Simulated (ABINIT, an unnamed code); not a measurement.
# Iridium (Fm-3m): phonons and their coupling to the electrons, part 6 of 6

Wanted: the coupling constant λ of Iridium (Fm-3m) at ambient pressure.

ABINIT 10.8.3; DFT PBE, scalar-relativistic, plane waves, PseudoDojo norm-conserving pseudopotentials.

So far, electron-phonon coupling constant: step 10 (electron-phonon sums) 0.409; step 11 (integration Gaussian, broadening 0.005 Ha) 0.418; step 12 (integration Gaussian, broadening 0.01 Ha) 0.421. Also logarithmic mean frequency weighted by the coupling (K): step 10 209; step 12 208.

The database entry behind the starting cell differs from later determinations by our own check (0.1 to 0.3 % short, probably kX units), so it need not match the best structure at ambient conditions.

### 15. The same in the unnamed code

The same cell goes through another code at the same cutoff. The files are of one family, but the unnamed code's library holds files of its own making for some heavy elements, so those for Ir may differ.

This step: DFT PBE, scalar-relativistic, plane waves, norm-conserving pseudopotentials of its library (PseudoDojo's, some remade) (unnamed code).

The input, input.yaml:

```yaml
crystal:
  lattice:
    - [0.0, 1.9337345992, 1.9337345992]
    - [1.9337345992, 0.0, 1.9337345992]
    - [1.9337345992, 1.9337345992, 0.0]
  atoms:
    - { symbol: Ir, position: [0.0, 0.0, 0.0] }
kpoints:
  mp_grid: { grid: [12, 12, 12] }
hamiltonian:
  xc: pbe
  pseudopotentials: { kind: nc, accuracy: standard }
scf:
  occupations: { method: gaussian, width: 0.27211 }
output:
  eigenvalues: true
basis:
  ecutwfc: 816.342
phonons:
  method: dfpt
  qmesh: [6, 6, 6]
  temperatures: { t_max: 1000, t_step: 50 }
  qpath:
    path:
      - [[0.0, 0.0, 0.0], [0.5, 0.0, 0.5], [0.625, 0.25, 0.625]]
      - [[0.375, 0.375, 0.75], [0.0, 0.0, 0.0], [0.5, 0.5, 0.5], [0.5, 0.25, 0.75], [0.5, 0.0, 0.5]]
    npoints: 10
  electrical_resistivity: { temperatures: [77, 300], mesh: [24, 24, 24] }
```

The run is started by

```console
> dft run input.yaml --threads 16 --pin off --max-ram 32768MiB --backend cpu --events-out ev --progress --plain --runs-dir out
```

Numbers of over 12 decimals in the logs are rounded to 6 here.

Output:

```text
Warning: basis.ecutwfc = 816.342 eV is below the records' recommended 925.187132 eV, and the density's cutoff is lower with it unless basis.ecutrho_ratio is high enough to keep the records' density cutoff: compare with a run at a higher cutoff
Engine: dft, aarch64-unknown-linux-gnu
Pseudopotentials: kind: nc
Pseudopotential: Ir, nc, valence charge 17, recommended cutoff 925.187132 eV (normal), Ir.nc.paw (PseudoDojo's, or run here from an input of PseudoDojo's; its table is named by hamiltonian.pseudopotentials.accuracy)
Functional definition: PBE
  parameter kappa = 0.804
  parameter beta = 0.066725
  exchange = pbe_x(kappa = kappa, mu = beta*pi^2/3)
  correlation = pbe_c(beta = beta)
Crystal: 1 atoms, lattice volume = 14.462 Å³
Basis set: ecut = 816.342 eV, 749 PW (Γ), exchange–correlation on 54×54×54 points (8 copies of the dense FFT grid, shifted against one another)
Bands: 13, of which v1, the nominal top of the filled ones, is band 9 counted from 1 (8 counted from 0)
Symmetry: 48 space group operations
k-points: 72 of 1728
Non-local potential: Ir, projectors of the file, l = 0: 2, l = 1: 2, l = 2: 2, l = 3: 2
Initial density: superposition of atomic densities (chi_scale 0.1, normalization cell)
Initial wavefunctions: pseudopotential atomic-orbital guess
Functional: x = pbe(κ = 0.804, μ = 0.219515), c = pbe(β = 0.066725)
SCF iter   1: F=—  HF=-3133.740243 eV  |F-HF|=—  |Δ(HF+E_count)|=         —  Δρ=4.84e-2  dr2=2.36e-1  ethr=3.10e-3  ⟨swp⟩=5.2  Hψ=5381  notcnv=0
preconditioner: auto → none  [metal: Δε(μ)=0.117 eV  Ē_g=13.886 eV  σ=0.272 eV  W_gap=0.24  n_scr=0 (ndim 8)  ℏωp=29.3 eV  f_vac=0.000  D(μ)=0.60/eV (n_scr^D=0)]
SCF iter   2: F=—  HF=-3133.672319 eV  |F-HF|=—  |Δ(HF+E_count)|=   6.79e-2  Δρ=1.72e-2  dr2=8.54e-3  ethr=1.39e-3  ⟨swp⟩=2.8  Hψ=2172  notcnv=0  defer=3
SCF iter   3: F=—  HF=-3133.672797 eV  |F-HF|=—  |Δ(HF+E_count)|=   4.78e-4  Δρ=7.89e-3  dr2=1.86e-3  ethr=5.02e-5  ⟨swp⟩=2.2  Hψ=1148  notcnv=0  defer=3
SCF iter   4: F=—  HF=-3133.673257 eV  |F-HF|=—  |Δ(HF+E_count)|=   4.61e-4  Δρ=4.65e-4  dr2=1.15e-5  ethr=1.10e-5  ⟨swp⟩=1.5  Hψ=1132  notcnv=0  defer=3
SCF iter   5: F=—  HF=-3133.673252 eV  |F-HF|=—  |Δ(HF+E_count)|=   5.27e-6  Δρ=8.26e-5  dr2=1.51e-7  ethr=6.76e-8  ⟨swp⟩=2.0  Hψ=1543  notcnv=0  defer=3
SCF iter   6: F=—  HF=-3133.673251 eV  |F-HF|=—  |Δ(HF+E_count)|=   1.09e-6  Δρ=7.61e-6  dr2=2.18e-9  ethr=8.88e-10  ⟨swp⟩=2.6  Hψ=1439  notcnv=0  defer=3
SCF iter   7: F=—  HF=-3133.673251 eV  |F-HF|=—  |Δ(HF+E_count)|=  1.43e-10  Δρ=7.66e-7  dr2=2.16e-11  ethr=1.28e-11  ⟨swp⟩=2.1  Hψ=1417  notcnv=0  defer=3
SCF iter   8: F=-3133.673251 eV  HF=-3133.673251 eV  |F-HF|=4.55e-13  |Δ(HF+E_count)|=  8.64e-12  Δρ=1.19e-7  dr2=6.26e-13  ethr=1.00e-12  ⟨swp⟩=6.5  Hψ=4324  notcnv=0
SCF 1 converged in 8 iterations: F = -3133.673251 eV  dr2 = 6.26e-13
NSCF: frozen V_eff on 72 k-points
NSCF: frozen V_eff on 163 k-points
DFPT response loops at q = (0, 0, 0) (fractional): preconditioner auto → Kerker (q_TF=auto, 2.803 Å⁻¹) (partly filled bands, converged f_vac=0.000); β = 1.00, the filter's whole step (`scf.mixing.beta` (0.50) is not read by the response loops under this deck's `scf.mixing.preconditioner`; to damp them name `kerker` or `kerker_dos`, under which they read `scf.mixing.beta`, and type it under 1.00, their step now; both keys bind the ground state too); Broyden in place of MSR1
NSCF: frozen V_eff on 1872 k-points
DFPT response loops at q = (0, 0, 0.166667) (fractional): mixed as the last ones told, above
NSCF: frozen V_eff on 1872 k-points
DFPT response loops at q = (0, 0, 0.333333) (fractional): mixed as the last ones told, above
NSCF: frozen V_eff on 952 k-points
DFPT response loops at q = (0, 0, -0.5) (fractional): mixed as the last ones told, above
NSCF: frozen V_eff on 1020 k-points
DFPT response loops at q = (0, 0.166667, 0.166667) (fractional): mixed as the last ones told, above
NSCF: frozen V_eff on 3456 k-points
DFPT response loops at q = (0, 0.166667, 0.333333) (fractional): mixed as the last ones told, above
NSCF: frozen V_eff on 3456 k-points
DFPT response loops at q = (0, 0.166667, -0.5) (fractional): mixed as the last ones told, above
NSCF: frozen V_eff on 3456 k-points
DFPT response loops at q = (0, 0.166667, -0.333333) (fractional): mixed as the last ones told, above
NSCF: frozen V_eff on 1872 k-points
DFPT response loops at q = (0, 0.166667, -0.166667) (fractional): mixed as the last ones told, above
NSCF: frozen V_eff on 1020 k-points
DFPT response loops at q = (0, 0.333333, 0.333333) (fractional): mixed as the last ones told, above
NSCF: frozen V_eff on 3456 k-points
DFPT response loops at q = (0, 0.333333, -0.5) (fractional): mixed as the last ones told, above
NSCF: frozen V_eff on 1872 k-points
DFPT response loops at q = (0, 0.333333, -0.333333) (fractional): mixed as the last ones told, above
NSCF: frozen V_eff on 560 k-points
DFPT response loops at q = (0, -0.5, -0.5) (fractional): mixed as the last ones told, above
NSCF: frozen V_eff on 1872 k-points
DFPT response loops at q = (0.166667, 0.333333, -0.5) (fractional): mixed as the last ones told, above
NSCF: frozen V_eff on 3456 k-points
DFPT response loops at q = (0.166667, 0.333333, -0.333333) (fractional): mixed as the last ones told, above
NSCF: frozen V_eff on 1020 k-points
DFPT response loops at q = (0.166667, -0.5, -0.333333) (fractional): mixed as the last ones told, above
SCF iter   1: F=—  HF=-3133.740243 eV  |F-HF|=—  |Δ(HF+E_count)|=         —  Δρ=4.84e-2  dr2=2.36e-1  ethr=3.10e-3  ⟨swp⟩=5.2  Hψ=5381  notcnv=0
SCF iter   2: F=—  HF=-3133.672319 eV  |F-HF|=—  |Δ(HF+E_count)|=   6.79e-2  Δρ=1.72e-2  dr2=8.54e-3  ethr=1.39e-3  ⟨swp⟩=2.8  Hψ=2172  notcnv=0  defer=3
SCF iter   3: F=—  HF=-3133.672797 eV  |F-HF|=—  |Δ(HF+E_count)|=   4.78e-4  Δρ=7.89e-3  dr2=1.86e-3  ethr=5.02e-5  ⟨swp⟩=2.2  Hψ=1148  notcnv=0  defer=3
SCF iter   4: F=—  HF=-3133.673257 eV  |F-HF|=—  |Δ(HF+E_count)|=   4.61e-4  Δρ=4.65e-4  dr2=1.15e-5  ethr=1.10e-5  ⟨swp⟩=1.5  Hψ=1132  notcnv=0  defer=3
SCF iter   5: F=—  HF=-3133.673252 eV  |F-HF|=—  |Δ(HF+E_count)|=   5.27e-6  Δρ=8.26e-5  dr2=1.51e-7  ethr=6.76e-8  ⟨swp⟩=2.0  Hψ=1543  notcnv=0  defer=3
SCF iter   6: F=—  HF=-3133.673251 eV  |F-HF|=—  |Δ(HF+E_count)|=   1.09e-6  Δρ=7.61e-6  dr2=2.18e-9  ethr=8.88e-10  ⟨swp⟩=2.6  Hψ=1439  notcnv=0  defer=3
SCF iter   7: F=—  HF=-3133.673251 eV  |F-HF|=—  |Δ(HF+E_count)|=  1.43e-10  Δρ=7.66e-7  dr2=2.16e-11  ethr=1.28e-11  ⟨swp⟩=2.1  Hψ=1417  notcnv=0  defer=3
[...]
--- Phonons (Γ-DFPT): 1 representative perturbation + reference (Σ response iterations 4) ---
  ASR residual: 2.799e-4 → 0.000e0 eV/Å²; symmetrization residual: 1.626e-19 eV/Å²
  ASR residual per site (eV/Å²): 2.80e-4
  Γ frequencies (cm⁻¹): 0.00 0.00 0.00
--- Phonons (arbitrary-q DFPT): 16 irreducible q on the 6×6×6 mesh ---
  q = [0.0000, 0.0000, 0.0000] (star 1, of the zone-centre solve; hermiticity 9.47e-25, symmetrization 5.81e-16): -0.00 -0.00 -0.00
  q = [0.0000, 0.0000, 0.1667] (star 8, 1 solved perturbation on 936 of 1728 k-point pairs; hermiticity 2.29e-13, symmetrization 3.43e-13, the responses' own estimated error 1.1e-7 eV/Å²): 68.22 68.22 126.45
  q = [0.0000, 0.0000, 0.3333] (star 8, 1 solved perturbation on 936 of 1728 k-point pairs; hermiticity 3.65e-14, symmetrization 1.33e-13, the responses' own estimated error 1.2e-7 eV/Å²): 97.92 97.92 183.59
  q = [0.0000, 0.0000, -0.5000] (star 4, 1 solved perturbation on 476 of 1728 k-point pairs; hermiticity 1.07e-13, symmetrization 1.98e-13, the responses' own estimated error 1.2e-7 eV/Å²): 113.77 113.77 193.49
  q = [0.0000, 0.1667, 0.1667] (star 6, 2 solved perturbations in 804 linear systems a pass and spin channel, the states on 510 of 1728 k-point pairs; hermiticity 5.67e-14, symmetrization 2.80e-13, the responses' own estimated error 1.3e-7 eV/Å²): 86.99 86.99 135.72
  q = [0.0000, 0.1667, 0.3333] (star 24, 2 solved perturbations in 2664 linear systems a pass and spin channel, the states on 1728 of 1728 k-point pairs; hermiticity 1.06e-10, symmetrization 1.41e-13, the responses' own estimated error 1.3e-7 eV/Å²): 112.13 133.41 172.40
  q = [0.0000, 0.1667, -0.5000] (star 24, 2 solved perturbations in 2664 linear systems a pass and spin channel, the states on 1728 of 1728 k-point pairs; hermiticity 5.72e-11, symmetrization 1.31e-13, the responses' own estimated error 1.2e-7 eV/Å²): 126.55 137.83 184.99
  q = [0.0000, 0.1667, -0.3333] (star 24, 2 solved perturbations in 2664 linear systems a pass and spin channel, the states on 1728 of 1728 k-point pairs; hermiticity 1.34e-11, symmetrization 1.40e-13, the responses' own estimated error 1.2e-7 eV/Å²): 118.66 137.32 182.60
  q = [0.0000, 0.1667, -0.1667] (star 12, 2 solved perturbations in 1446 linear systems a pass and spin channel, the states on 936 of 1728 k-point pairs; hermiticity 5.31e-15, symmetrization 1.88e-13, the responses' own estimated error 1.3e-7 eV/Å²): 106.42 120.85 160.05
  q = [0.0000, 0.3333, 0.3333] (star 6, 2 solved perturbations in 804 linear systems a pass and spin channel, the states on 510 of 1728 k-point pairs; hermiticity 5.10e-14, symmetrization 1.53e-13, the responses' own estimated error 1.3e-7 eV/Å²): 127.99 127.99 186.57
  q = [0.0000, 0.3333, -0.5000] (star 24, 2 solved perturbations in 2664 linear systems a pass and spin channel, the states on 1728 of 1728 k-point pairs; hermiticity 6.78e-11, symmetrization 8.97e-14, the responses' own estimated error 1.2e-7 eV/Å²): 134.45 154.81 182.66
  q = [0.0000, 0.3333, -0.3333] (star 12, 2 solved perturbations in 1446 linear systems a pass and spin channel, the states on 936 of 1728 k-point pairs; hermiticity 2.65e-14, symmetrization 1.73e-13, the responses' own estimated error 1.1e-7 eV/Å²): 122.61 152.15 160.43
  q = [0.0000, -0.5000, -0.5000] (star 3, 2 solved perturbations in 443 linear systems a pass and spin channel, the states on 280 of 1728 k-point pairs; hermiticity 4.11e-14, symmetrization 1.77e-13, the responses' own estimated error 1.2e-7 eV/Å²): 141.32 141.32 191.06
  q = [0.1667, 0.3333, -0.5000] (star 24, 3 solved perturbations on 936 of 1728 k-point pairs; hermiticity 2.43e-11, symmetrization 8.45e-14, the responses' own estimated error 1.2e-7 eV/Å²): 144.50 149.56 177.82
  q = [0.1667, 0.3333, -0.3333] (star 24, 2 solved perturbations in 2604 linear systems a pass and spin channel, the states on 1728 of 1728 k-point pairs; hermiticity 6.48e-11, symmetrization 8.96e-14, the responses' own estimated error 1.2e-7 eV/Å²): 148.76 150.48 168.12
  q = [0.1667, -0.5000, -0.3333] (star 12, 3 solved perturbations on 510 of 1728 k-point pairs; hermiticity 1.06e-13, symmetrization 1.23e-13, the responses' own estimated error 1.2e-7 eV/Å²): 153.26 158.63 173.85
  sum rule: each row above includes the acoustic sum rule's correction from the zone centre's row sums; it moved no ω² by more than (0.63 cm⁻¹)²
  mesh force constants: q→R imaginary residual 0.00e0; ASR residual 2.799e-4 → 0.000e0 eV/Å²; symmetrization residual 1.998e-15 eV/Å²
  interpolated dispersion: 62 rows × 3 modes
  density of states and harmonic sums: on the 30×30×30 q-mesh, interpolated from the force constants of a 6×6×6 supercell (no non-analytic term)
  largest difference from the sums on the solved wave vectors: F 3.16e-3 eV, S 4.34e-6 and C_V 1.19e-6 eV/K
  zero-point energy: 0.026924 eV/cell   skipped modes (ω ≤ 0): 3   left out of the sums: 3.70e-5 of the cell's modes: C_V's classical limit lies that fraction below 3 k_B per atom; for a crystal, a wire or a layer, F and S can be off by more, and a phonons.interpolated_qmesh denser along its periods is the remedy for the sampling
--- Electrical resistivity: potentials and phonons of a 6×6×6 supercell ---
  scattering by harmonic phonons alone, with no dipole-dipole term; scattering by other electrons, impurities, surfaces and spin disorder is left out, and so is spin–orbit coupling
  the resistivity is that of a variational response, whose dependence on the energy is improved iteratively
  at the Fermi level of each mesh (of a tensor a third of its trace):
           mesh   spin    states/(eV spin)  plasma energy (eV)         λ      λ_tr    ħω_log (meV)
       24×24×24                     0.4625             10.2860    0.4068    0.4559          17.458
       12×12×12                     0.4559              9.4727    0.3904    0.4492          17.450
          6×6×6                     0.4895              9.5198    0.4662    0.5739          17.567
  resistivity on the deck's mesh, µΩ·cm:
     T (K)       trace/3  mesh converged            xx            yy            zz    lowest order   relaxation time
     77.00     6.4199e-1              no     6.4199e-1     6.4199e-1     6.4199e-1       7.6191e-1         6.0892e-1
    300.00      4.8774e0              no      4.8774e0      4.8774e0      4.8774e0        5.0198e0          4.5521e0
  mean free path at 77 K (of a tensor a third of its trace): 71.2 nm by what each carries, 59.5 by the Fermi surface alone
  Hall coefficient in a weak field at 77 K (a third of the trace): 3.944e-11 m³/C (as a tensor it moves by 12.5 % between the two finest meshes); by each state's relaxation time: 2.206e-11 m³/C; by a constant relaxation time: 3.999e-11 m³/C
  mean free path at 300 K (of a tensor a third of its trace): 8.50 nm by what each carries, 7.83 by the Fermi surface alone
  Hall coefficient in a weak field at 300 K (a third of the trace): 4.335e-11 m³/C (as a tensor it moves by 13.7 % between the two finest meshes); by each state's relaxation time: 2.098e-11 m³/C; by a constant relaxation time: 4.016e-11 m³/C
  the resistivity times a path that all electrons share, by the Fermi surface of the deck's mesh alone (a third of the trace): 3.819e-16 Ω·m²
  not converged in the mesh (λ; λ_tr; the resistivity at 77 K by 14.08 %; the resistivity at 300 K by 13.98 %): between neighbouring meshes, the two finest first, λ moves by 4.03 % and 19.43 %, λ_tr by 1.47 % and 27.75 % and the resistivity by up to 14.08 % and 27.06 %; an estimate, no bound, puts it up to 6.1e-8 % above the Boltzmann equation's exact value after up to 4 iterations (at most 30 are made, fewer where the estimate is under 1.0e-6 % of each spin channel's own resistivity)
  vibrations of 216 cells: unjudged by the run; compare a larger repeat
  the changes of the potential over all sites missed a rigid shift's by 0.00 % (the site terms' by 0.00 %)
  at the force constants' own smearing the fine mesh and the k-points of their solves give squared frequencies that differ by 11.3 % of the larger at the most, at (0, 0.3333, -0.3333)
[key lines of the parts left out:]
SCF converged after 8 iterations
Free energy (F): -3133.673251 eV
Fermi energy:    25.171212 eV
```

Run time: 2.8 min. Hardware: 16 threads of Arm Neoverse V1, shared host; peak memory 6.7 GiB.

Read from the output:

```yaml
sum_rule_residual_before_enforcement: 2.80e-4 eV/Å²
mean_frequency: 144.8 cm⁻¹
debye_temperature_second_moment: 274 K
logarithmic_mean_frequency: 141.5 cm⁻¹
electron_phonon_coupling_constant: 0.4068
logarithmic_mean_frequency_weighted_by_the_coupling: 202.6 K
lowest_mode_on_the_q_mesh_acoustic_ones_at_the_zone_centre_apart: 68.22 cm⁻¹
zero_point_energy_per_atom: 26.92 meV
vibrational_entropy_at_300_k: 35.12 J/(mol atoms K)
```

Alpha^2 F against phonon energy; read off at these points:

| phonon energy (meV) | alpha^2 F |
| --- | --- |
| 2.00 | 0 |
| 2.50 | 1.0e-4 |
| 3.00 | 2.0e-4 |
| 3.50 | 3.0e-4 |
| 4.00 | 4.0e-4 |
| 4.50 | 5.2e-4 |
| 5.00 | 7.0e-4 |
| 5.50 | 8.0e-4 |
| 6.00 | 0.001 |
| 6.50 | 0.00129 |
| 7.00 | 0.00153 |
| 7.50 | 0.00197 |
| 8.00 | 0.00241 |
| 8.50 | 0.00315 |
| 9.00 | 0.00428 |
| 9.50 | 0.00611 |
| 10.00 | 0.0104 |
| 10.50 | 0.0163 |
| 11.00 | 0.0226 |
| 11.50 | 0.0294 |
| 12.00 | 0.0398 |
| 12.50 | 0.0529 |
| 13.00 | 0.0701 |
| 13.50 | 0.0957 |
| 14.00 | 0.136 |
| 14.50 | 0.161 |
| 15.00 | 0.283 |
| 15.50 | 0.304 |
| 16.00 | 0.404 |
| 16.50 | 0.517 |
| 17.00 | 0.536 |
| 17.50 | 0.625 |
| 18.00 | 0.633 |
| 18.15 | 0.665 |
| 18.50 | 0.523 |
| 19.00 | 0.193 |
| 19.50 | 0.160 |
| 20.00 | 0.274 |
| 20.50 | 0.293 |
| 21.00 | 0.327 |
| 21.50 | 0.379 |
| 22.00 | 0.577 |
| 22.50 | 0.339 |
| 23.00 | 0.110 |
| 23.50 | 0.0302 |

### 16. Side by side: ABINIT PseudoDojo and the unnamed code, library NC

Worked out from the results:

- root-mean-square difference: 0.02 cm⁻¹
- largest difference: 0.05 cm⁻¹
- root-mean-square difference on the path: 0 cm⁻¹
- largest difference on the path: 0.1 cm⁻¹

The two runs side by side. Further quantities:

| quantity | ABINIT PseudoDojo | unnamed code, library NC |
| --- | --- | --- |
| λ | 0.4094 | 0.407 |
| ω_log (K) | 208.9 | 202.6 |

The interpolated bands of the two lie on top of each other.

At the solved wavevectors the largest difference (acoustic modes at Γ apart) is 0.03 % of the highest mode.

### 17. Results

```yaml
space_group_after_relaxation: Fm-3m
volume_per_atom: 14.5 Å³
q_mesh: 6×6×6
lowest_mode_on_the_q_mesh_acoustic_ones_at_the_zone_centre_apart: 68.2 cm⁻¹
zero_point_energy_per_atom: 26.9 meV
heat_capacity_at_300_k: 23.9 J/(mol atoms K)
vibrational_entropy_at_300_k: 35.1 J/(mol atoms K)
electron_phonon_coupling_constant: 0.409
logarithmic_mean_frequency_weighted_by_the_coupling: 208.9 K
density_of_states_at_the_fermi_level: 0.936 states/eV/cell
imaginary_modes_on_the_q_mesh: none
largest_difference_from_dft_library_nc: 0.05 cm⁻¹
```

What this shows: The electron-phonon coupling of Iridium (Fm-3m) is weak, λ = 0.41 with ω_log = 209 K, which gives an estimated Tc of 0.45 K at μ* = 0.13; the meshes were not tested. Iridium (Fm-3m) is dynamically stable on the 6×6×6 mesh; its spectrum reaches 194 cm⁻¹. The base run prints -0.87 GPa, mostly the error of a finite basis; the relaxation, with a smoothed and higher cutoff, had brought the cell to rest. λ is 0.41 by tetrahedra on the dense mesh and 0.41 by the unnamed code's sums without a broadening; neither is converged in the meshes. ABINIT PseudoDojo and the unnamed code, library NC agree to 0.05 cm⁻¹ (0.03 % of the highest mode compared) on all solved modes but the acoustic ones at Γ. These are harmonic frequencies at zero temperature: anharmonic shifts and linewidths and thermal expansion are left out. Spin-orbit coupling is left out, which can matter for the heavy elements here. In a metal the frequencies hang on the k mesh and the smearing, most of all near Kohn anomalies. The unnamed code warns that the cutoff lies 12 % under the one recommended for these files; agreement at one cutoff is not convergence.

[Host names and launcher messages were left out of these logs when they were recorded.]

[Logs are printed without paths, hosts, clocks, repeated set-up lines and the standing remarks that a program may print on its own settings, such as how far it seeks lower states.]

[Hosts, paths, dates, database ids (printed as entryN), source tags and the programs' standing remarks are cut or masked in the printed files.]
